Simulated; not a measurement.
# CrPdO2: which magnetic order is lowest, part 2 of 2

A self-consistent run ends on one state, which hangs on the start. Several orders of CrPdO2 are therefore started and their energies compared.

Plane-wave spin-polarised DFT; first run at PBEsol with U = 3.5 eV on Cr d; each input names its own settings.

So far, largest site moment (μB): step 2 (order 1, typed as ferro +) 2.45; step 3 (run 2 (antiferro q=(0,0,1/2) +−)) 2.41; step 4 (run 3 (antiferro q=(0,1/2,1/2) +−)) 2.41.

## Step 5: Run 4 (antiferro q=(1/2,1/2,1/2) +−)

Level of this step: PBEsol with U = 3.5 eV on Cr d; plane-wave spin-polarised DFT, collinear, default PAW files, self-consistent single point.

The shells start from the occupation matrices of the lowest run so far, in the hope that the orders share one orbital state.

This order needs a doubled cell of 8 atoms.

This run holds the same structure in another cell (a 6.255 → 12.510 Å, b 12.510 → 12.158 Å, α 13.6 → 13.9°, β 23.8 → 13.6°, γ 27.2 → 13.6°).

input.yaml reads:

```yaml
crystal:
  lattice:
    - [2.9441125802, 1.6997841906, 12.0387952794]
    - [0.0, 1.6997841906, 12.0387952794]
    - [1.4720562901, -0.8498920954, 12.0387952794]
  atoms:
    - { symbol: Cr, position: [0.75, 0.5, 0.5], spin: 3.0 }
    - { symbol: Cr, position: [0.25, 0.5, 0.5], spin: -3.0 }
    - { symbol: Pd, position: [0.0, 0.0, 0.0] }
    - { symbol: Pd, position: [0.5, 0.0, 0.0] }
    - { symbol: O, position: [0.555662955, 0.88867409, 0.88867409] }
    - { symbol: O, position: [0.055662955, 0.88867409, 0.88867409] }
    - { symbol: O, position: [0.944337045, 0.11132591, 0.11132591] }
    - { symbol: O, position: [0.444337045, 0.11132591, 0.11132591] }
magnetization:
  spin_polarized: true
kpoints:
  mp_grid: { grid: [5, 10, 10] }
hamiltonian:
  xc: pbesol
  hubbard:
    occupation_matrices:
      a0_more:
        matrix:
          - [0.9799, 0.0, 0.0, 0.0, 0.0]
          - [0.0, 0.5757, 0.0, 0.0, -0.299]
          - [0.0, 0.0, 0.5757, -0.299, 0.0]
          - [0.0, 0.0, -0.299, 0.7586, 0.0]
          - [0.0, -0.299, 0.0, 0.0, 0.7586]
      a0_less:
        matrix:
          - [0.0788, 0.0, 0.0, 0.0, 0.0]
          - [0.0, 0.1802, 0.0, 0.0, 0.0729]
          - [0.0, 0.0, 0.1802, 0.0729, 0.0]
          - [0.0, 0.0, 0.0729, 0.1459, 0.0]
          - [0.0, 0.0729, 0.0, 0.0, 0.1459]
    sites:
      - { site: 0, l: d, u_eff: 3.5, starting_ns: [{ spin: up, occupation_matrix: a0_more }, { spin: down, occupation_matrix: a0_less }] }
      - { site: 1, l: d, u_eff: 3.5, starting_ns: [{ spin: up, occupation_matrix: a0_less }, { spin: down, occupation_matrix: a0_more }] }
scf:
  occupations: { method: fermi_dirac, width: 0.02 }
  lower_state_search: "off"
checkpoint:
  write: ground.run
  compress: false
  write_wavefunctions: false
  write_every: 100000
```

Command:

```
> dft run input.yaml --threads 4 --pin off --max-ram 8192MiB --backend cpu --events-out ev --progress --plain --runs-dir out
```

Numbers of over 12 decimals in the logs are rounded to 6 here.

Log:

```text
[...]
Crystal: 8 atoms, lattice volume = 90.370 Å³
Basis set: ecut = 420 eV, 1757 PW (Γ), FFT grids on a1−a3, a2−a3, a3
Bands: 57, of which v1, the nominal top of the filled ones, is band 44 counted from 1 (43 counted from 0)
Symmetry: 12 space group operations
[...]
k-points: 58 of 500
[...]
Starting moments: Σ|m| = 6 μB on 2 of 8 sites
[...]
Free energy (F): -22751.540522 eV
[...]
Internal energy: -22751.535040 eV  (E = F + TS)
E sigma→0 (E₀):  -22751.537781 eV
Entropy (-TS):   -0.005482 eV (-0.685 meV/atom)
Fermi energy:    13.428674 eV
[...]
--- Specified on-site occupations, and those of the state reported ---
  electrons in the specified blocks: 8.7590 specified, 8.7535 found
[...]
Occupation matrices written to <dir>
[key lines of the parts left out:]
SCF converged after 20 iterations
Magnetization: 0.0000 μB (44.0000 up, 44.0000 down)
```

Run time: 10 s. Hardware: 4 threads of Arm Neoverse V1, shared host; peak memory 0.77 GiB.

The run ends antiferromagnetic, with moments up to 2.44 μB, 0.971 meV an atom above the first run in free energy.

## Step 6: The states side by side

Lowest of the starts tried; no proof of the ground state. Ranking, by row:

| typed order | final state | order kept | energy over the lowest (meV an atom) | energy (meV a magnetic atom) | largest moment (μB) | net moment (μB a cell) | atoms |
| --- | --- | --- | --- | --- | --- | --- | --- |
| ferro + | ferromagnetic | yes | 0 | 0 | 2.446 | 2.827 | 4 |
| antiferro q=(0,0,1/2) +- | antiferromagnetic | yes | 0.957 | 3.828 | 2.411 | 0 | 8 |
| antiferro q=(1/2,1/2,1/2) +- | antiferromagnetic | yes | 0.971 | 3.885 | 2.442 | 0 | 8 |
| antiferro q=(0,1/2,1/2) +- | antiferromagnetic | yes | 1.471 | 5.885 | 2.414 | 0 | 8 |

## Step 7: Check by the couplings

Couplings from a run on the lowest state (constrained moments), the nearest shells, then any above a tenth of the largest J:

| pair | distance (Å) | mean J (meV) | range within the shell (meV) |
| --- | --- | --- | --- |
| Cr–Cr | 2.94 | 0.127 | 0 |
| Cr–Cr | 5.10 | 0.0518 | 0 |
| Cr–Cr | 5.89 | -0.0435 | 0 |
| Cr–Cr | 6.25 | 0.141 | 0 |
| Cr–Cr | 6.91 | -0.152 | 0 |
| Cr–Cr | 7.51 | 0.0302 | 0 |
| Cr–Cr | 7.79 | 0.0383 | 0 |
| Cr–Cr | 8.59 | -0.0271 | 0 |
| Cr–Cr | 8.83 | -0.0183 | 0 |
| Cr–Cr | 9.55 | 0.0188 | 0 |
| Cr–Cr | 10.62 | 0.0373 | 0 |

With E = −Σ J e·e over ordered pairs, summed pair by pair out to 11.78 Å, the orders cost (meV a magnetic atom):

| typed order | self-consistent | from the couplings |
| --- | --- | --- |
| ferro + | 0.0 | 0.0 |
| antiferro q=(0,0,1/2) +- | 3.8 | 1.7 |
| antiferro q=(1/2,1/2,1/2) +- | 3.9 | 0.6 |
| antiferro q=(0,1/2,1/2) +- | 5.9 | 3.9 |

## Step 8: What came out

| Item | Value |
| --- | --- |
| lowest state found | ferromagnetic (typed ferro +) |
| largest site moment in that state | 2.45 μB |
| net moment a cell in that state | 2.83 μB |
| next state | antiferromagnetic, 3.83 meV a magnetic atom higher |

What this shows: Of the runs that finished, the ferromagnetic state from the start «ferro +» lies lowest, with moments up to 2.45 μB, 3.8 meV a magnetic atom below the next, an antiferromagnetic state. The moments on Cr change by no more than 2 % between the orders, so they keep their size. The couplings rank the orders otherwise than the self-consistent runs; why was not tested. These are free energies at a smearing of 0.02 eV; extrapolated to zero width the step to the next state is 4.45 meV a magnetic atom.

To bear in mind: Only free energies at a smearing of 0.02 eV are compared; with states at the Fermi level the differences shift at zero width. Only 4 distinct end states were reached, which is no proof of the ground state: further patterns and wavevectors are not in the ranking. Computed site moments are spin alone, inside a sphere; measured ones hold the orbital part as well. The cell is a computed entry of a database, at its computed volume; whether it is the phase that this substance takes at low temperature was not checked, so the results belong to this structure alone. This state has no gap, for one spin at least. Whether the real crystal is a metal was not checked: correlation or a distortion that this level or cell lacks can open a gap in such compounds, and a U can create order in a metal.

Calculation against experiment:

| quantity | measured | PBEsol with U = 3.5 eV on Cr d |
| --- | --- | --- |
| moment (Cr) (μB) | 2.2 | 2.45 (+11.2 %) |

Measured values from arxiv:1403.2804 (2014).

**Verdict.** The moment is off by +11.2 %. No cell relaxation is part of this session.

[Logs and program files are shortened in this print: banners, set-up blocks, solver, clock and traceback lines can be left out without a mark of their own.]

[Logs are printed without paths, hosts, clocks, repeated set-up lines and the standing remarks that a program may print on its own settings, such as how far it seeks lower states.]

[Hosts, paths, dates, database ids (printed as entryN), source tags and the programs' standing remarks are cut or masked in the printed files.]

[Where a cell is said to come from a database of computed structures, the database is the Materials Project.]
